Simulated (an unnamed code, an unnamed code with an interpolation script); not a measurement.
# LiTaO3 (R3c): quasiparticle bands by Wannier interpolation

Wanted: quasiparticle gap and band widths of LiTaO3 (R3c) over the whole zone.

Calculated with the unnamed code; LDA, Wannier functions and G0W0, plane waves, PAW.

This is a report of a sequence of runs, with most program output left out.

## (1) The starting structure

It takes space group R3c (No. 161, trigonal). Conventional cell: a = 5.154 Å, b = 5.154 Å, c = 13.783 Å, α = 90.00°, β = 90.00°, γ = 120.00°. Nearest to Li lie 6 O at 2.04 to 2.31 Å. Ta has 6 O at 1.91 to 2.07 Å nearest. Nearest to O lie 2 Ta at 1.91 to 2.07 Å and 2 Li at 2.04 to 2.31 Å. Farther neighbours and most contacts between anions are not listed.

The cell and positions come from the Crystallography Open Database and are kept as given unless a step says otherwise. Spin-orbit coupling is left out unless a step names it.

## (2) LDA bands

The cheap functional maps the bands first; the places of the edges decide which points the dearer methods must see.

This step: DFT, LDA, plane waves, PAW; PAW set soft_1.

input.yaml reads:

```yaml
crystal:
  lattice:
    - [2.577, 1.4878316437, 4.5943333333]
    - [-2.577, 1.4878316437, 4.5943333333]
    - [0.0, -2.9756632874, 4.5943333333]
  atoms:
    - { symbol: Li, position: [0.2808, 0.2808, 0.2808] }
    - { symbol: Li, position: [0.7808, 0.7808, 0.7808] }
    - { symbol: Ta, position: [0.0009, 0.0009, 0.0009] }
    - { symbol: Ta, position: [0.5009, 0.5009, 0.5009] }
    - { symbol: O, position: [0.11927, 0.3637, 0.72643] }
    - { symbol: O, position: [0.72643, 0.11927, 0.3637] }
    - { symbol: O, position: [0.3637, 0.72643, 0.11927] }
    - { symbol: O, position: [0.22643, 0.8637, 0.61927] }
    - { symbol: O, position: [0.8637, 0.61927, 0.22643] }
    - { symbol: O, position: [0.61927, 0.22643, 0.8637] }
kpoints:
  mp_grid: { grid: [4, 4, 4] }
  band_path:
    path:
      - [[0.0, 0.0, 0.0], [-0.5, -0.5, -0.5], [-0.5, -0.23658182, -0.76341818]]
      - [[-0.23658182, 0.23658182, -0.5], [0.0, 0.0, -0.5], [0.0, 0.0, 0.0], [0.0, 0.36829091, -0.36829091]]
      - [[-0.36829091, 0.0, -0.63170909], [-0.5, 0.0, -0.5], [0.0, 0.0, 0.0]]
    npoints: 10
hamiltonian:
  xc: lda
  pseudopotentials: { kind: paw, paw: { folder: soft_1 }, xc_functional: pbe }
scf:
  occupations: { method: fermi_dirac, width: 0.02 }
  n_extra_bands: 56
output:
  eigenvalues: true
  forces: true
  stress: true
  fatbands: true
  write_density: true
  write_potential: true
  elf: true
  volumetric_format: npy
```

Started as:

```
$ dft run input.yaml --threads 3 --pin off --max-ram 92160MiB --backend cuda --events-out ev --progress --plain --runs-dir out --devices 1 --max-vram 13GiB
```

Elapsed: 16 s, on 1 × NVIDIA H100 80GB HBM3 (shared by 6 runs) with 3 threads of AMD EPYC 7R13 (Zen 3), shared host; peak memory 0.99 GiB.

This step gave:

```
pressure             : -6.082 GPa
filled bands         : 34
gap                  : 3.786 eV
valence top at       : k = (-0.150, -0.150, -0.150)
conduction bottom at : Γ
least direct gap     : 3.807 eV
```

The gap is indirect, with the least direct gap 0.02 eV higher. The pressure of -6 GPa says that this functional would shrink the cell; it is kept.

Electrostatic potential energy in the ac plane of the conventional cell at fractional y = 0.000, with atoms of Li and Ta and O within 0.2 Å of it. With pseudopotentials it is smooth inside the atoms' cores, unlike the true potential.

Ten even steps from '_' (-41 eV) to '@' (14 eV), each cell a mean:
```
__..++**++##@@@@@@@@@@**::__
++**##--..::##@@@@@@@@%%##++
@@@@@@##++**%%@@@@@@@@@@@@@@
@@@@@@@@@@@@@@@@@@@@@@@@@@@@
@@@@@@@@@@@@@@##++++%%@@@@@@
**%%@@@@@@@@@@==....++@@%%##
::++%%@@@@@@@@##++++%%@@##--
++##@@@@@@@@@@@@@@@@@@@@%%**
@@@@@@##++##@@@@@@@@@@@@@@@@
%%%%##::..--%%@@@@@@@@@@@@%%
--++##**++##@@@@@@@@@@%%**==
____==%%@@@@@@@@@@@@%%**..__
__..++%%@@@@@@@@%%******::__
++**%%@@@@@@@@@@==..::**##++
@@@@@@@@@@@@@@@@##++**@@@@@@
@@@@@@@@@@@@@@@@@@@@@@@@@@@@
@@@@@@@@##++**@@@@@@@@@@@@@@
**%%@@##::__::##@@@@@@@@%%##
::++%%@@**==**@@@@@@@@@@##--
++##@@@@@@@@@@@@@@@@@@@@%%**
@@@@@@@@@@@@@@@@%%****%%@@@@
%%@@@@@@@@@@@@@@++....++%%%%
--++##@@@@@@@@@@%%++++##**==
____==%%@@@@@@@@@@@@%%**::__
```
Columns run along a (5.2 Å; values clipped at the 3rd and 97th percentile), rows up along c (13.8 Å), edges of the conventional cell, whose origin can differ from the input's. Atoms in or near the plane, at fractional coordinates: Li at (0.00, 0.72), Li at (0.00, 0.22), Ta at (0.00, 0.00), Ta at (0.00, 0.50), O at (0.37, 0.26), O at (0.28, 0.60), O at (0.62, 0.76), O at (0.68, 0.10).

ELF in the ac plane of the conventional cell at fractional y = 0.000, with atoms of Li and Ta and O within 0.2 Å of it. It is the smooth field of the valence electrons, not physical close to the nuclei.

Values, 24 rows by 14 columns, each cell a mean:
```
0.55 0.63 0.39 0.60 0.75 0.76 0.63 0.25 0.04 0.05 0.08 0.18 0.58 0.62
0.35 0.28 0.55 0.77 0.62 0.74 0.80 0.44 0.08 0.05 0.11 0.12 0.17 0.31
0.06 0.20 0.56 0.74 0.76 0.76 0.62 0.26 0.08 0.05 0.06 0.08 0.08 0.06
0.02 0.05 0.16 0.29 0.35 0.28 0.18 0.23 0.35 0.34 0.20 0.07 0.03 0.02
0.01 0.01 0.02 0.03 0.05 0.12 0.40 0.69 0.75 0.75 0.70 0.45 0.13 0.02
0.27 0.07 0.02 0.03 0.04 0.21 0.63 0.77 0.54 0.59 0.82 0.64 0.15 0.17
0.90 0.38 0.02 0.03 0.04 0.12 0.42 0.71 0.74 0.75 0.73 0.37 0.12 0.74
0.36 0.13 0.14 0.32 0.36 0.26 0.15 0.22 0.34 0.34 0.21 0.07 0.04 0.27
0.05 0.21 0.60 0.76 0.76 0.73 0.54 0.20 0.07 0.05 0.06 0.06 0.06 0.05
0.10 0.30 0.72 0.75 0.58 0.75 0.76 0.40 0.08 0.05 0.09 0.10 0.10 0.09
0.48 0.39 0.43 0.69 0.75 0.75 0.60 0.22 0.05 0.05 0.07 0.10 0.26 0.45
0.38 0.70 0.42 0.21 0.33 0.29 0.14 0.09 0.23 0.33 0.24 0.21 0.63 0.53
0.55 0.67 0.35 0.09 0.06 0.04 0.11 0.49 0.74 0.76 0.71 0.42 0.53 0.61
0.35 0.24 0.13 0.12 0.08 0.05 0.23 0.71 0.80 0.64 0.70 0.71 0.34 0.32
0.06 0.07 0.08 0.07 0.06 0.06 0.14 0.48 0.72 0.76 0.76 0.67 0.35 0.09
0.02 0.03 0.05 0.14 0.28 0.37 0.29 0.18 0.23 0.33 0.34 0.22 0.09 0.03
0.01 0.05 0.30 0.61 0.75 0.75 0.74 0.55 0.23 0.06 0.04 0.03 0.02 0.01
0.26 0.09 0.41 0.80 0.73 0.48 0.70 0.74 0.39 0.08 0.03 0.02 0.03 0.18
0.90 0.34 0.17 0.63 0.76 0.74 0.74 0.57 0.23 0.06 0.04 0.02 0.12 0.77
0.36 0.11 0.04 0.15 0.29 0.36 0.27 0.16 0.20 0.33 0.36 0.22 0.08 0.27
0.05 0.06 0.06 0.06 0.06 0.06 0.11 0.39 0.67 0.76 0.77 0.71 0.38 0.08
0.09 0.09 0.10 0.10 0.07 0.05 0.20 0.65 0.80 0.63 0.65 0.79 0.50 0.14
0.48 0.36 0.14 0.08 0.06 0.04 0.10 0.45 0.72 0.76 0.74 0.55 0.36 0.45
0.38 0.68 0.39 0.17 0.32 0.29 0.14 0.09 0.23 0.34 0.27 0.25 0.66 0.54
```
Columns run along a (5.2 Å), rows up along c (13.8 Å), edges of the conventional cell, whose origin can differ from the input's. Atoms in or near the plane, at fractional coordinates: Li at (0.00, 0.72), Li at (0.00, 0.22), Ta at (0.00, 0.00), Ta at (0.00, 0.50), O at (0.37, 0.26), O at (0.28, 0.60), O at (0.62, 0.76), O at (0.68, 0.10).

## (3) Wannier functions (O:2p Ta:5d) on 8×8×8

Localised functions give a small Hamiltonian that interpolates between mesh points at no cost.

This step: maximally localised Wannier functions, LDA, plane waves, PAW; PAW set soft_1.

input.yaml, the sections that differ from step 2:

```yaml
kpoints:
  mp_grid: { grid: [4, 4, 4] }
scf:
  occupations: { method: fixed }
  n_extra_bands: 56
output:
  wannier:
    kmesh: [8, 8, 8]
    projections: [{ species: O, l: p, shell: 2 }, { species: Ta, l: d, shell: 5 }]
    minimise: true
    write_hr: true
    seedname: w
    conv_tol: 1.0e-06
    max_iter: 20000
    stability_check: false
    disentanglement:
      window: [2.13, 18.88]
      frozen_window: [2.13, 14.02]
      conv_tol: 1.0e-08
# crystal, hamiltonian: as in step 2
```

It took 7 min on 1 × NVIDIA H100 80GB HBM3 (shared by 6 runs) with 3 threads; peak memory 1.6 GiB; 7.5 min of CPU time.

w.win, one line in 2:

```text
! dft wannier90 interface
! states of the run's bands (counted from 1): 1-48
num_wann  = 28
conv_tol = 1e-6
dis_win_min = 2.13
dis_froz_min = 2.13
dis_num_iter = 10000
guiding_centres = true

Ang
      -2.5769999999985576       1.4878316437008328             4.5943333333
end unit_cell_cart
begin atoms_frac
Li                    0.7808                   0.7808                   0.7808
Ta                    0.5009                   0.5009                   0.5009
O                    0.72643                  0.11927                   0.3637
O                    0.22643                   0.8637                  0.61927
O                    0.61927                  0.22643                   0.8637
```

Numbers from this step:

| Quantity | Value |
| --- | --- |
| gauge-invariant spread | 39.31 Å² |
| diagonal spread | 0.1077 Å² |
| off-diagonal spread | 2.792 Å² |
| total spread | 42.21 Å² |
| least projectability | 0.1361 |
| localisation steps | 15847 |
| disentanglement steps | 274 |
| r.m.s. interpolation error | 1.27e-4 eV |
| r.m.s. error near the gap | 1.01e-4 eV |

Near the gap the model misses directly solved bands by 0.1 meV r.m.s. and by 1 meV at most in the window tested. This tests the starting bands, not the corrections carried with them.

Wannier functions, by row:

```tsv
function	x (Å)	y (Å)	z (Å)	spread (Å²)	nearest atom	distance (Å)
1	-0.628	-1.417	5.524	0.784	O5	0.042
2	-0.693	-1.442	5.573	0.792	O5	0.065
3	-0.595	-1.484	5.5	1.461	O5	0.078
4	1.581	0.225	5.49	1.424	O6	0.084
5	1.545	0.17	5.538	0.808	O6	0.028
6	1.594	0.118	5.569	0.795	O6	0.066
7	-0.915	1.253	5.518	0.806	O7	0.045
8	-0.985	1.259	5.505	1.427	O7	0.072
9	-0.903	1.321	5.573	0.791	O7	0.065
10	-1.662	-0.235	7.816	0.806	O8	0.045
11	-1.592	-0.229	7.802	1.427	O8	0.072
12	-1.674	-0.167	7.87	0.791	O8	0.065
13	0.628	1.559	7.821	0.784	O9	0.042
14	0.693	1.534	7.87	0.792	O9	0.065
15	0.595	1.492	7.797	1.461	O9	0.078
16	0.996	-1.263	7.787	1.424	O10	0.084
17	1.032	-1.318	7.835	0.808	O10	0.028
18	0.983	-1.37	7.866	0.795	O10	0.066
19	0.01	0.011	0.101	1.45	Ta3	0.09
20	-0.158	0.125	-0.246	3.877	Ta3	0.327
21	0.143	-0.143	-0.247	3.879	Ta3	0.329
22	-0.019	-0.005	0.022	1.407	Ta3	0.022
23	0.022	0.008	0.025	1.405	Ta3	0.026
24	-0.01	0.011	6.993	1.45	Ta4	0.09
25	0.158	0.125	6.646	3.877	Ta4	0.327
26	-0.143	-0.143	6.645	3.879	Ta4	0.329
27	0.019	-0.005	6.914	1.407	Ta4	0.022
28	-0.022	0.008	6.916	1.405	Ta4	0.026
```

Frozen up to 6.79 eV; above it the model need not follow the bands. The electronic bands at the labelled points (eV, zero at the valence-band top):

```tsv
point	band 31	band 32	band 33	band 34	band 35	band 36	band 37	band 38
Γ	-0.49	-0.38	-0.02	-0.02	3.79	3.79	4.14	5.88
halfway	-0.54	-0.54	-0.03	-0.03	4.41	4.41	4.45	5.97
T	-0.30	-0.30	-0.30	-0.30	5.16	5.16	5.46	5.46
halfway	-0.59	-0.59	-0.30	-0.30	4.75	4.75	5.34	5.34
H2	-0.69	-0.69	-0.32	-0.32	4.36	4.36	5.21	5.21
jump to H0	-0.69	-0.69	-0.32	-0.32	4.36	4.36	5.21	5.21
halfway	-0.48	-0.48	-0.22	-0.22	4.34	4.34	5.27	5.27
L	-0.36	-0.36	-0.25	-0.25	4.58	4.58	5.26	5.26
halfway	-0.42	-0.36	-0.19	-0.08	4.06	4.10	4.52	5.77
Γ	-0.49	-0.38	-0.02	-0.02	3.79	3.79	4.14	5.88
halfway	-0.46	-0.35	-0.29	-0.03	4.12	4.39	4.54	5.46
S0	-0.84	-0.53	-0.44	-0.15	3.99	4.52	5.19	5.25
jump to S2	-0.84	-0.53	-0.44	-0.15	3.99	4.52	5.19	5.25
halfway	-0.84	-0.65	-0.42	-0.21	3.86	4.51	5.16	5.21
F	-0.87	-0.59	-0.44	-0.27	3.85	4.50	5.11	5.18
halfway	-0.58	-0.41	-0.21	-0.11	3.87	4.51	4.70	5.31
Γ	-0.49	-0.38	-0.02	-0.02	3.79	3.79	4.14	5.88
```

The same for Kohn-Sham, solved directly:

```tsv
point	band 31	band 32	band 33	band 34	band 35	band 36	band 37	band 38
Γ	-0.49	-0.38	-0.02	-0.02	3.79	3.79	4.14	5.88
T	-0.30	-0.30	-0.30	-0.30	5.16	5.16	5.46	5.46
H2	-0.69	-0.69	-0.32	-0.32	4.36	4.36	5.21	5.21
H0	-0.69	-0.69	-0.32	-0.32	4.36	4.36	5.21	5.21
L	-0.36	-0.36	-0.25	-0.25	4.58	4.58	5.26	5.26
Γ	-0.49	-0.38	-0.02	-0.02	3.79	3.79	4.14	5.88
S0	-0.84	-0.53	-0.44	-0.15	3.99	4.52	5.19	5.25
S2	-0.84	-0.53	-0.44	-0.15	3.99	4.52	5.19	5.25
F	-0.87	-0.59	-0.44	-0.27	3.85	4.50	5.11	5.18
Γ	-0.49	-0.38	-0.02	-0.02	3.79	3.79	4.14	5.88
```

## (4) G0W0 at every point of the mesh: 4×4×4 mesh, 440 empty bands, screening to 150 eV, PAW set soft_1 files

G0W0 replaces the xc potential by the self-energy, built once from these orbitals. Only a window of levels is corrected, while the sums run over the empty bands that the input names.

This step: G0W0 on LDA, plane waves, PAW; PAW set soft_1.

input.yaml, the sections that differ from step 3:

```yaml
scf:
  occupations: { method: fixed }
gw:
  n_empty_bands: 440
  ecut_chi: 150.0
  qp_bands: [v18, c7]
  screening: { model: contour_deformation }
# crystal, kpoints, hamiltonian: as in step 3
# output: removed
```

Run time: 3.4 min. Hardware: 1 × NVIDIA H100 80GB HBM3 (shared by 6 runs) with 3 threads; peak memory 1.6 GiB; 6.2 min of CPU time.

This step gave:

```
bands summed                                 : 474
RPA ε∞ on this mesh (eigenvalues)            : 4.908, 4.908, 5.003
plane waves in the screening matrix          : 453
q-points in the mesh                         : 64
G0W0 gap on the mesh                         : 5.540 eV
k of the valence top                         : 0, 0, 0
k of the conduction bottom                   : 0, 0, 0
starting gap on the mesh                     : 3.807 eV
Z at the valence top                         : 0.7428
Z at the conduction bottom                   : 0.7963
least direct G0W0 gap on the computed points : 5.540 eV
```

The gap on the mesh goes from 3.81 eV to 5.54 eV, a correction of +1.73 eV. Between the two edge states, bare exchange in place of the xc potential would open the gap by 10.94 eV, and correlation takes back 9.21 eV. The start differs from the 3.79 eV found before because this mesh misses an edge.

## (5) Interpolating the corrections

A script adds the corrections, carried to the Wannier functions and back, to the LDA levels, along the path and on a 13×13×13 mesh.

```
G0W0 gap over the zone     : 5.504 eV
conduction bottom at       : Γ
starting gap over the zone : 3.78 eV
least direct G0W0 gap      : 5.540 eV
G0W0 gap on the mesh       : 5.540 eV
valence width, start       : 4.963 eV
valence width, G0W0        : 5.003 eV
gap by a rigid shift       : 5.513 eV
```

Levels solved directly plus the interpolated quasiparticle correction. Limits: finite bands, cutoff and mesh; no spin-orbit coupling. The quasiparticle bands at the labelled points (eV, zero at the valence-band top of each set):

```tsv
point	band 31	band 32	band 33	band 34	band 35	band 36	band 37	band 38
Γ	-0.51	-0.39	-0.03	-0.03	5.51	5.51	5.84	7.73
halfway	-0.58	-0.58	-0.03	-0.03	6.16	6.16	6.16	7.78
T	-0.34	-0.34	-0.34	-0.34	6.90	6.90	7.27	7.27
halfway	-0.64	-0.64	-0.33	-0.33	6.50	6.50	7.14	7.14
H2	-0.74	-0.74	-0.35	-0.35	6.08	6.08	7.00	7.00
jump to H0	-0.74	-0.74	-0.35	-0.35	6.08	6.08	7.00	7.00
halfway	-0.52	-0.52	-0.24	-0.24	6.07	6.07	7.05	7.05
L	-0.40	-0.40	-0.27	-0.27	6.33	6.33	7.03	7.03
halfway	-0.46	-0.40	-0.21	-0.09	5.79	5.83	6.26	7.57
Γ	-0.51	-0.39	-0.03	-0.03	5.51	5.51	5.84	7.73
halfway	-0.50	-0.38	-0.32	-0.04	5.84	6.13	6.28	7.25
S0	-0.90	-0.57	-0.48	-0.17	5.71	6.25	6.97	7.04
jump to S2	-0.90	-0.57	-0.48	-0.17	5.71	6.25	6.97	7.04
halfway	-0.92	-0.70	-0.44	-0.23	5.58	6.24	6.95	7.00
F	-0.95	-0.62	-0.48	-0.29	5.57	6.23	6.92	6.96
halfway	-0.60	-0.44	-0.22	-0.13	5.60	6.25	6.44	7.12
Γ	-0.51	-0.39	-0.03	-0.03	5.51	5.51	5.84	7.73
```

The same for LDA:

(Unchanged from step 3.)

Minima of the lowest conduction band, from levels solved directly at the displaced points, plus the interpolated correction; masses are left empty at degenerate points, on flat bands and where the interpolated correction rules the curvature; G0W0 masses are rough. Conduction valleys, by row:

```tsv
point	k (reciprocal lattice)	valleys in the zone	G0W0 level above the valence top (eV)	LDA level above the valence top (eV)	G0W0 principal masses (m_e)	LDA principal masses (m_e)
Γ	0.000 0.000 0.000	1	5.504	3.78	-	-
-	-0.474 0.000 0.474	6	5.563	3.845	0.519 7.372 10.844	0.533 8.221 8.723
```

(Part 1 of 2 ends here.)

[Paths, hosts, dates, memory and timing lines, banners, echoed tables and standing remarks are left out of the program output.]

[Logs are printed without paths, hosts, clocks, repeated set-up lines and the standing remarks that a program may print on its own settings, such as how far it seeks lower states.]

[Runs of the session that timed out or met a known fault of the program may be left out.]

[Hosts, paths, dates, database ids (printed as entryN), source tags and the programs' standing remarks are cut or masked in the printed files.]
